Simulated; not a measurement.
**GaAs (F-43m): a sound gap and some common mistakes**

Aim: a reference run on GaAs (F-43m), then inputs with one mistake each.

Method: DFT, PBE, plane waves, PAW.

## (1) Set-up

It takes space group F-43m (No. 216, cubic). The conventional cell has a = 5.654 Å, b = 5.654 Å, c = 5.654 Å, α = 90.00°, β = 90.00°, γ = 90.00°. Nearest to Ga lie 4 As at 2.45 Å. Nearest to As lie 4 Ga at 2.45 Å. Farther neighbours are not listed.

As a file:

```cif
data_structure
_symmetry_space_group_name_H-M 'P 1'
_symmetry_Int_Tables_number 1
_cell_length_a 3.9978
_cell_length_b 3.9978
_cell_length_c 3.9978
_cell_angle_alpha 60.000
_cell_angle_beta 60.000
_cell_angle_gamma 60.000
_cell_volume 45.18
loop_
_atom_site_label
_atom_site_type_symbol
_atom_site_fract_x
_atom_site_fract_y
_atom_site_fract_z
_atom_site_occupancy
Ga1 Ga 0.00000 0.00000 0.00000 1
As2 As 0.25000 0.25000 0.25000 1
```

The cell and positions come from the Crystallography Open Database and are kept as given unless a step says otherwise. The default PAW set here is soft_2. Its files were made with PBE.

## (2) The sound run: PBE bands

Levels along a band path, at the cheap level, show where the edges lie and whether the meshes to come will hold them.

input.yaml reads:

```yaml
crystal:
  lattice:
    - [0.0, 2.82685, 2.82685]
    - [2.82685, 0.0, 2.82685]
    - [2.82685, 2.82685, 0.0]
  atoms:
    - { symbol: Ga, position: [0.0, 0.0, 0.0] }
    - { symbol: As, position: [0.25, 0.25, 0.25] }
kpoints:
  mp_grid: { grid: [8, 8, 8] }
  band_path:
    path:
      - [[0.0, 0.0, 0.0], [-0.5, -0.5, 0.0], [-0.375, -0.375, 0.25]]
      - [[-0.375, 0.0, 0.375], [0.0, 0.0, 0.0], [0.0, 0.0, 0.5], [-0.5, -0.25, 0.25], [-0.5, -0.5, 0.0]]
    npoints: 10
hamiltonian:
  xc: pbe
scf:
  occupations: { method: fermi_dirac, width: 0.02 }
  n_extra_bands: 4
output:
  eigenvalues: true
  write_density: true
  write_potential: true
  elf: true
  volumetric_format: npy
```

The run is started by

```bash
dft run input.yaml --threads 3 --pin off --max-ram 92160MiB --backend cuda --events-out ev --progress --plain --runs-dir out --devices 1 --max-vram 13GiB  # rebuilt from the run's record
```

Numbers of over 12 decimals in the logs are rounded to 6 here.

The log of the run:

```text
scf.n_extra_bands = 4 over 14 filled bands (N_el = 28.0): the run solves 18 bands
GPUs: using 1 of 1 available (devices: 1).
Engine: dft, x86_64-unknown-linux-gnu
Pseudopotentials: kind: paw
Pseudopotential: Ga, paw, valence charge 13, recommended cutoff 420 eV (normal), Ga.paw
Pseudopotential: As, paw, valence charge 15, recommended cutoff 420 eV (normal), As.paw
Functional definition: PBE
  parameter kappa = 0.804
  parameter beta = 0.066725
  exchange = pbe_x(kappa = kappa, mu = beta*pi^2/3)
  correlation = pbe_c(beta = beta)
device memory: the entry about to start is reckoned to put 0.8 GiB on a device that reports 55.9 GiB free (of which the cap on the GPU budget leaves the run 13.0 GiB)
GPU FFT provider: cuFFT
GPU libraries: cuBLAS 13.8.2, cuFFT 12.4.0, cuSOLVER 12.3.4
Crystal: 2 atoms, lattice volume = 45.179 Å³
Basis set: ecut = 420 eV, 893 PW (Γ)
Bands: 18, of which v1, the nominal top of the filled ones, is band 14 counted from 1 (13 counted from 0)
Symmetry: 24 space group operations
Space group: F-43m (ITA 216), of the structure as read, at distance tolerance 3.6e-5 Å
k-points: 29 of 512 (time reversal used)
Non-local potential: Ga, projectors of the file, l = 0: 2, l = 1: 2, l = 2: 3, l = 3: 1
Non-local potential: As, projectors of the file, l = 0: 2, l = 1: 2, l = 2: 3, l = 3: 1
PAW form: soft (Blöchl's): semilocal exchange-correlation on the pseudo side does not see the compensation charge
PAW one-centre angular grid: Ga, 590 points (default); XC on 64 Gauss nodes
PAW one-centre angular grid: As, 590 points (default); XC on 64 Gauss nodes
Initial density: superposition of atomic densities (neutral atoms: chi_scale 0, normalization atom), corrected by the library's trained network
Initial wavefunctions: pseudopotential atomic-orbital guess
GPU buffer pool allocated for 19683 grid points (all kernels)
GPU transforms: local potential and band sums: pruned to the plane-wave sphere, on 25×27×27
Functional: x = pbe(κ = 0.804, μ = 0.219515), c = pbe(β = 0.066725)
SCF iter   1: F=—  HF=-8639.834829 eV  |F-HF|=—  |Δ(HF+E_count)|=         —  Δρ=1.79e-3  dr2=2.41e-3  ethr=1.77e-3  ⟨swp⟩=6.0  Hψ=2458  notcnv=0
preconditioner: auto → none  [insulator: Δε(μ)=0.507 eV  Ē_g=15.490 eV  σ=0.020 eV  W_gap=1.00  n_scr=14 (ndim 8)  ℏωp=23.4 eV  f_vac=0.086  D(μ)=0.00/eV (n_scr^D=0)  ε∞_Penn≈3.3]
SCF iter   2: F=—  HF=-8639.834011 eV  |F-HF|=—  |Δ(HF+E_count)|=   8.18e-4  Δρ=8.49e-4  dr2=2.93e-4  ethr=8.59e-6  ⟨swp⟩=2.0  Hψ=1131  notcnv=0
SCF iter   3: F=—  HF=-8639.833955 eV  |F-HF|=—  |Δ(HF+E_count)|=   5.62e-5  Δρ=2.59e-4  dr2=3.61e-5  ethr=1.05e-6  ⟨swp⟩=2.0  Hψ=831  notcnv=0
SCF iter   4: F=—  HF=-8639.834040 eV  |F-HF|=—  |Δ(HF+E_count)|=   8.50e-5  Δρ=1.34e-4  dr2=1.09e-5  ethr=1.29e-7  ⟨swp⟩=2.2  Hψ=754  notcnv=0
SCF iter   5: F=—  HF=-8639.834047 eV  |F-HF|=—  |Δ(HF+E_count)|=   7.34e-6  Δρ=3.78e-5  dr2=7.18e-7  ethr=3.91e-8  ⟨swp⟩=2.0  Hψ=638  notcnv=0
SCF iter   6: F=-8639.834048 eV  HF=-8639.834048 eV  |F-HF|=2.88e-9  |Δ(HF+E_count)|=   5.18e-7  Δρ=5.80e-6  dr2=2.20e-8  ethr=3.57e-10  ⟨swp⟩=4.0  Hψ=1935  notcnv=0
SCF 1 converged in 6 iterations: F = -8639.834048 eV  dr2 = 2.20e-8
[...]
device memory: the entry about to start is reckoned to put 1.0 GiB on a device that reports 55.8 GiB free (of which the cap on the GPU budget leaves the run 13.0 GiB)
NSCF: frozen V_eff on 62 k-points, pencils in batches of 32, up to order 80
SCF converged after 6 iterations
Free energy (F): -8639.834048 eV
Harris-Foulkes:  -8639.834048 eV  (|F-HF|=2.88e-9)
Internal energy: -8639.834048 eV  (E = F + TS)
E sigma→0 (E₀):  -8639.834048 eV
Fermi energy:    8.452878 eV
--- Per-component energies (eV) ---
  E_band       = -311.945886
  E_kinetic    = 219.488377
  E_local      = -3915.503600  (includes V_loc(G=0)·N_el)
  E_nonlocal   = -245.780639
  E_hartree    = 1973.459660
  E_xc         = -148.501260
  E_vxc        = -137.536837  (∫ρ·V_xc dr)
  E_paw        = -3824.268661  (= ΣΔE_a)
  E_vpaw       = -179.534134  (= ΣTr[D̂ρ^β])
  E_aug_tail   = -0.000138  (compensation charges beyond the density's cutoff)
  E_ewald      = -2698.727786
  E_smearing   = -0.000000  (= −TS)
  E_closure    = -0.000000  (closes the sum)
  Σ components = -8639.834048   (vs F -8639.834048, Δ=0.00e0)
--- Band table (eV; the first three rows and the last of 29) ---
  k-point 0: bands = [... 10 lower, -4.5435, 8.1841, 8.1841, 8.1841, 8.6996, 11.9233, 11.9233, 11.9233]
  k-point 1: bands = [... 10 lower, -4.3607, 6.2225, 7.9485, 7.9485, 9.7759, 12.2707, 12.2707, 12.3830]
  k-point 2: bands = [... 10 lower, -3.8508, 4.0492, 7.5071, 7.5071, 9.6371, 12.7887, 12.7887, 14.1408]
  k-point 28: bands = [... 10 lower, -1.9853, 1.5602, 4.6533, 4.8464, 12.8072, 12.9081, 13.5996, 14.2334]
```

The job ended after 4.1 s (1 × NVIDIA H100 80GB HBM3 (shared by 6 runs) with 3 threads of AMD EPYC 7R13 (Zen 3), shared host; peak memory 0.92 GiB).

Numbers from this step:

| Item | Value |
| --- | --- |
| filled bands | 14 |
| gap | 0.5155 eV |
| valence top at | Γ |
| conduction bottom at | Γ |
| least direct gap | 0.5155 eV |

The gap is direct, at Γ.

## (3) Faulty input 1

input.yaml, the sections that differ from step 2:

```yaml
kpoints:
  mp_grid: { grid: [8, 8, 8] }
  band_path:
    path:
      - [0.0, 0.0, 0.0]
      - [-0.5, -0.5, 0.0]
      - [-0.375, -0.375, 0.25]
      - [-0.375, 0.0, 0.375]
      - [0.0, 0.0, 0.5]
      - [-0.5, -0.25, 0.25]
    npoints: 1
scf:
  occupations: { method: fixed }
  n_extra_bands: 4
  max_iter: 2
# crystal, hamiltonian, output: as in step 2
```

The log of the run:

```text
scf.n_extra_bands = 4 over 14 filled bands (N_el = 28.0): the run solves 18 bands
GPUs: using 1 of 1 available (devices: 1).
Engine: dft, x86_64-unknown-linux-gnu
Pseudopotentials: kind: paw
Pseudopotential: Ga, paw, valence charge 13, recommended cutoff 420 eV (normal), Ga.paw
Pseudopotential: As, paw, valence charge 15, recommended cutoff 420 eV (normal), As.paw
Functional definition: PBE
  parameter kappa = 0.804
  parameter beta = 0.066725
  exchange = pbe_x(kappa = kappa, mu = beta*pi^2/3)
  correlation = pbe_c(beta = beta)
device memory: the entry about to start is reckoned to put 0.8 GiB on a device that reports 41.4 GiB free (of which the cap on the GPU budget leaves the run 13.0 GiB)
GPU FFT provider: cuFFT
GPU libraries: cuBLAS 13.8.2, cuFFT 12.4.0, cuSOLVER 12.3.4
Crystal: 2 atoms, lattice volume = 45.179 Å³
Basis set: ecut = 420 eV, 893 PW (Γ)
Bands: 18, of which v1, the nominal top of the filled ones, is band 14 counted from 1 (13 counted from 0)
Symmetry: 24 space group operations
Space group: F-43m (ITA 216), of the structure as read, at distance tolerance 3.6e-5 Å
k-points: 29 of 512 (time reversal used)
Non-local potential: Ga, projectors of the file, l = 0: 2, l = 1: 2, l = 2: 3, l = 3: 1
Non-local potential: As, projectors of the file, l = 0: 2, l = 1: 2, l = 2: 3, l = 3: 1
PAW form: soft (Blöchl's): semilocal exchange-correlation on the pseudo side does not see the compensation charge
PAW one-centre angular grid: Ga, 590 points (default); XC on 64 Gauss nodes
PAW one-centre angular grid: As, 590 points (default); XC on 64 Gauss nodes
Initial density: superposition of atomic densities (neutral atoms: chi_scale 0, normalization atom), corrected by the library's trained network
Initial wavefunctions: pseudopotential atomic-orbital guess
GPU buffer pool allocated for 19683 grid points (all kernels)
GPU transforms: local potential and band sums: pruned to the plane-wave sphere, on 25×27×27
Functional: x = pbe(κ = 0.804, μ = 0.219515), c = pbe(β = 0.066725)
SCF iter   1: F=—  HF=-8639.834436 eV  |F-HF|=—  |Δ(HF+E_count)|=         —  Δρ=1.65e-3  dr2=2.24e-3  ethr=1.77e-3  ⟨swp⟩=5.1  Hψ=5370  notcnv=0
preconditioner: auto → none  [insulator: Δε(μ)=0.507 eV  Ē_g=15.490 eV  n_scr=14 (ndim 8)  ℏωp=23.4 eV  f_vac=0.086  ε∞_Penn≈3.3]
SCF iter   2: F=—  HF=-8639.834003 eV  |F-HF|=—  |Δ(HF+E_count)|=   4.33e-4  Δρ=5.17e-4  dr2=1.62e-4  ethr=8.00e-6  ⟨swp⟩=3.0  Hψ=3108  notcnv=0
Error: did not converge after 2 iterations: dr2 = 1.62e-4 (threshold 1.00e-7), under the density mixer `msr1`, which `scf.mixing.algorithm: auto` chose by the deck's other keys (type `scf.mixing.algorithm: msr1` to keep it); at k-index 0, counted from 0 in this SCF's own list of k-points, the highest band that the last eigensolve's fill by count filled, 8.190824 eV, and the lowest that it left empty, 8.709166 eV, lay [...]
```

Run time: 3.2 s. Hardware: 1 × NVIDIA H100 80GB HBM3 (shared by 6 runs) with 3 threads; peak memory 0.88 GiB.

Question: What is wrong here?

No converged result was reached; the numbers in the log don't describe the system.

The program's message: “Error: did not converge after 2 iterations: dr2 = 1.62e-4 (threshold 1.00e-7), under the density mixer `msr1`, which `scf.mixing.algorithm: auto` chose by the deck's other keys (type `scf.mixing.algor …”

The fault: too few SCF iterations. The loop ends before the density is self-consistent.

## (4) Faulty input 2

Changes to input.yaml since step 3:

```diff
@@ -22,10 +22,8 @@
 scf:
-  occupations: { method: fixed }
+  occupations: { method: fermi_dirac, width: 0.02 }
   n_extra_bands: 4
-  max_iter: 2
+  max_iter: 60
 output:
   eigenvalues: true
-  write_density: true
-  write_potential: true
-  elf: true
-  volumetric_format: npy
+basis:
+  ecutwfc: 60
```

The log of the run:

```text
Warning: basis.ecutwfc = 60 eV is below the records' recommended 420 eV, and the density's cutoff is lower with it unless basis.ecutrho_ratio is high enough to keep the records' density cutoff: compare with a run at a higher cutoff
Warning: basis.ecutrho_ratio 4 (ecutrho = 240 eV, dense FFT grid 12×12×12): the grid does not resolve the core-correction charge of Ga (measure 0.95 e/Å^2.5), As (0.83); warned from 0.08. The energy and each atom's force then go with where the atoms sit on the grid: [figures from the program's tests cut] If this deck is also warned that a cutoff or its ratio is below what is recommended, mend that before anything bel [...]
[...]
GPUs: using 1 of 1 available (devices: 1).
[...]
GPU FFT provider: cuFFT
GPU libraries: cuBLAS 13.8.2, cuFFT 12.4.0, cuSOLVER 12.3.4
Crystal: 2 atoms, lattice volume = 45.179 Å³
Basis set: ecut = 60 eV, 59 PW (Γ)
Bands: 18, of which v1, the nominal top of the filled ones, is band 14 counted from 1 (13 counted from 0)
Symmetry: 24 space group operations
[...]
k-points: 29 of 512 (time reversal used)
[...]
GPU buffer pool allocated for 1728 grid points (all kernels)
GPU transforms: local potential and band sums: the whole-box path, slower on large boxes, on 9×9×12 (no pruned transform is built for box sides of 9, 12 points)
[...]
SCF iter   1: F=—  HF=-8101.257042 eV  |F-HF|=—  |Δ(HF+E_count)|=         —  Δρ=1.89e0  dr2=1.03e3  ethr=1.77e-3  ⟨swp⟩=5.4  Hψ=3185  notcnv=0
[...]
SCF iter   8: F=-7274.276528 eV  HF=-7274.276528 eV  |F-HF|=2.18e-9  |Δ(HF+E_count)|=   9.38e-8  Δρ=2.14e-6  dr2=3.86e-9  ethr=3.57e-10  ⟨swp⟩=2.5  Hψ=1375  notcnv=0
SCF 1 converged in 8 iterations: F = -7274.276528 eV  dr2 = 3.86e-9
[...]
NSCF: frozen V_eff on 6 k-points
SCF converged after 8 iterations
Free energy (F): -7274.276528 eV
[...]
Internal energy: -7274.273230 eV  (E = F + TS)
E sigma→0 (E₀):  -7274.274879 eV
Entropy (-TS):   -0.003299 eV (-1.649 meV/atom)
Fermi energy:    -2.786193 eV
[...]
--- Band table (eV; the first three rows and the last of 29) ---
  k-point 0: bands = [... 10 lower, -20.8262, -20.8262, -8.9824, -8.9824, -8.9824, -5.2246, -5.2246, -5.2246]
  k-point 1: bands = [... 10 lower, -21.2713, -21.2713, -8.6832, -8.6832, -7.4840, -4.8360, -4.8360, -4.2626]
  k-point 2: bands = [... 10 lower, -11.2428, -8.8215, -6.1414, -6.1414, -4.7861, -2.5952, -2.0533, -2.0533]
  k-point 28: bands = [... 10 lower, -3.4656, -2.7329, -2.4674, -1.7983, -0.1832, 0.3807, 5.8377, 8.0908]
```

Elapsed: 4.6 s, on 1 × NVIDIA H100 80GB HBM3 (shared by 6 runs) with 3 threads; peak memory 0.9 GiB.

It printed:

| Property | Result |
| --- | --- |
| Fermi energy | -2.786 eV |
| gap | -10.41 eV |
| least direct gap | 0 eV |

Q: What is wrong here?

The run ended normally, though the input holds a fault or crude settings.

The fault: cutoff far too low. The basis can't hold the pseudo-orbitals, so levels and energy are far off. The gap by band count reads -10.41 eV (the bands overlap) against 0.52 eV.

## (5) Faulty input 3

input.yaml, the sections that differ from step 4:

```yaml
kpoints:
  mp_grid: { grid: [8, 8, 8] }
hamiltonian:
  xc: hse
scf:
  occupations: { method: fixed }
  n_extra_bands: 4
# crystal, output: as in step 4
# basis: removed
```

The log of the run:

```text
Error: YAML parse error: error: line 12 column 7: hamiltonian.xc: unknown variant `hse`, expected one of `lda`, `lda-pw`, `pw92`, `pbe`, `pbesol`, `rpbe`, `revpbe`, `blyp`, `pbe0`, `revpbe0`, `b3lyp`, `b3lyp5`, `hse06`, `wpbeh`, `hiss`, `lc_wpbe`, `cam_b3lyp`, `hf`, `r2scan`, `r2scanh`, `r2scan0`, `r2scan50`
  --> <input>:12:7
   |
10 |   mp_grid: { grid: [8, 8, 8] }
11 | hamiltonian:
12 |   xc: hse
   |       ^ hamiltonian.xc: unknown variant `hse`, expected one of `lda`, `lda-pw`, `pw92`, `pbe`, `pbesol`, `rpbe`, `revpbe`, `blyp`, `pbe0`, `revpbe0`, `b3lyp`, `b3lyp5`, `hse06`, `wpbeh`, `hiss`, `lc_wpbe`, `cam_b3lyp`, `hf`, `r2scan`, `r2scanh`, `r2scan0`, `r2scan50`
13 | scf:
14 |   occupations: { method: fixed }
   |
```

Run time: 0.04 s. Hardware: 3 threads; peak memory 0.027 GiB.

Question: What is the fault?

The run ended with an error.

The program's message: “Error: YAML parse error: error: line 12 column 7: hamiltonian.xc: unknown variant `hse`, expected one of `lda`, `lda-pw`, `pw92`, `pbe`, `pbesol`, `rpbe`, `revpbe`, `blyp`, `pbe0`, `revpbe0`, `b3lyp`, …”

The fault: a key or word of another program. The word belongs to another program; here the wavefunction cutoff is basis.ecutwfc, the mesh kpoints.mp_grid and the screened hybrid hse06.

## (6) Faulty input 4

input.yaml, the sections that differ from step 5:

```yaml
kpoints:
  mp_grid: { grid: [8, 8, 8] }
  band_path:
    path:
      - [0.0, 0.0, 0.0]
      - [-0.5, -0.5, 0.0]
      - [-0.375, -0.375, 0.25]
      - [-0.375, 0.0, 0.375]
      - [0.0, 0.0, 0.5]
      - [-0.5, -0.25, 0.25]
    npoints: 1
hamiltonian:
  xc: pbe
scf:
  occupations: { method: fermi_dirac, width: 0.05 }
  n_extra_bands: 4
  max_iter: 60
total_charge: -1
# crystal, output: as in step 5
```

The log of the run:

```text
[...]
GPUs: using 1 of 1 available (devices: 1).
[...]
GPU FFT provider: cuFFT
GPU libraries: cuBLAS 13.8.2, cuFFT 12.4.0, cuSOLVER 12.3.4
Crystal: 2 atoms, lattice volume = 45.179 Å³
Basis set: ecut = 420 eV, 893 PW (Γ)
Bands: 19, of which v1, the nominal top of the filled ones, is band 15 counted from 1 (14 counted from 0)
Symmetry: 24 space group operations
[...]
k-points: 29 of 512 (time reversal used)
[...]
GPU buffer pool allocated for 19683 grid points (all kernels)
[...]
SCF iter   1: F=—  HF=-8633.377336 eV  |F-HF|=—  |Δ(HF+E_count)|=         —  Δρ=1.58e-1  dr2=7.91e0  ethr=1.77e-3  ⟨swp⟩=5.3  Hψ=2473  notcnv=0
[...]
SCF iter  10: F=-8629.854765 eV  HF=-8629.854765 eV  |F-HF|=1.23e-9  |Δ(HF+E_count)|=   6.87e-8  Δρ=1.70e-6  dr2=1.53e-9  ethr=3.45e-10  ⟨swp⟩=4.0  Hψ=1978  notcnv=0
SCF 1 converged in 10 iterations: F = -8629.854765 eV  dr2 = 1.53e-9
[...]
SCF converged after 10 iterations
Free energy (F): -8629.854765 eV
[...]
Internal energy: -8629.841343 eV  (E = F + TS)
E sigma→0 (E₀):  -8629.848054 eV
Entropy (-TS):   -0.013423 eV (-6.711 meV/atom)
Fermi energy:    10.220628 eV
[...]
--- Band table (eV; the first three rows and the last of 29) ---
  k-point 0: bands = [... 11 lower, 7.9866, 7.9866, 7.9866, 8.4687, 11.6005, 11.6005, 11.6005, 14.9874]
  k-point 1: bands = [... 11 lower, 5.9984, 7.7425, 7.7425, 9.5186, 11.9556, 11.9556, 12.0118, 16.0058]
  k-point 2: bands = [... 11 lower, 3.7967, 7.2914, 7.2914, 9.3109, 12.4560, 12.4560, 13.7319, 16.3462]
  k-point 28: bands = [... 11 lower, 1.3583, 4.2863, 4.4819, 12.3515, 12.5595, 13.2215, 13.6829, 18.9012]
```

Elapsed: 6.9 s, on 1 × NVIDIA H100 80GB HBM3 (shared by 6 runs) with 3 threads; peak memory 0.91 GiB; 5.9 s of CPU time.

It printed:

| Property | Result |
| --- | --- |
| Fermi energy | 10.22 eV |

What is wrong here?

The run ended normally, though the input holds a fault or crude settings.

The fault: a charged cell. The added or removed charge fills or empties states, and the cell is no longer the neutral crystal; it is another system.

## (7) Outcome

```yaml
sound_run: gap 0.52 eV
too_few_scf_iterations: not converged
cutoff_far_too_low: converged, gap -10.41 eV
a_key_or_word_of_another_program: refused
a_charged_cell: converged
```

What this shows: 1 of the 4 faulty inputs ran to the end and printed a gap: a normal exit is no proof of a sound input, and warnings, forces and pressure in the log are worth a look.

[Paths, hosts, dates, memory and timing lines, banners, echoed tables and standing remarks are left out of the program output.]

[Logs are printed without paths, hosts, clocks, repeated set-up lines and the standing remarks that a program may print on its own settings, such as how far it seeks lower states.]

[Runs of the session that timed out or met a known fault of the program may be left out.]

[Cells called generated may have been cut or substituted from an entry of the Crystallography Open Database or the Materials Project.]

[Hosts, paths, dates, database ids (printed as entryN), source tags and the programs' standing remarks are cut or masked in the printed files.]
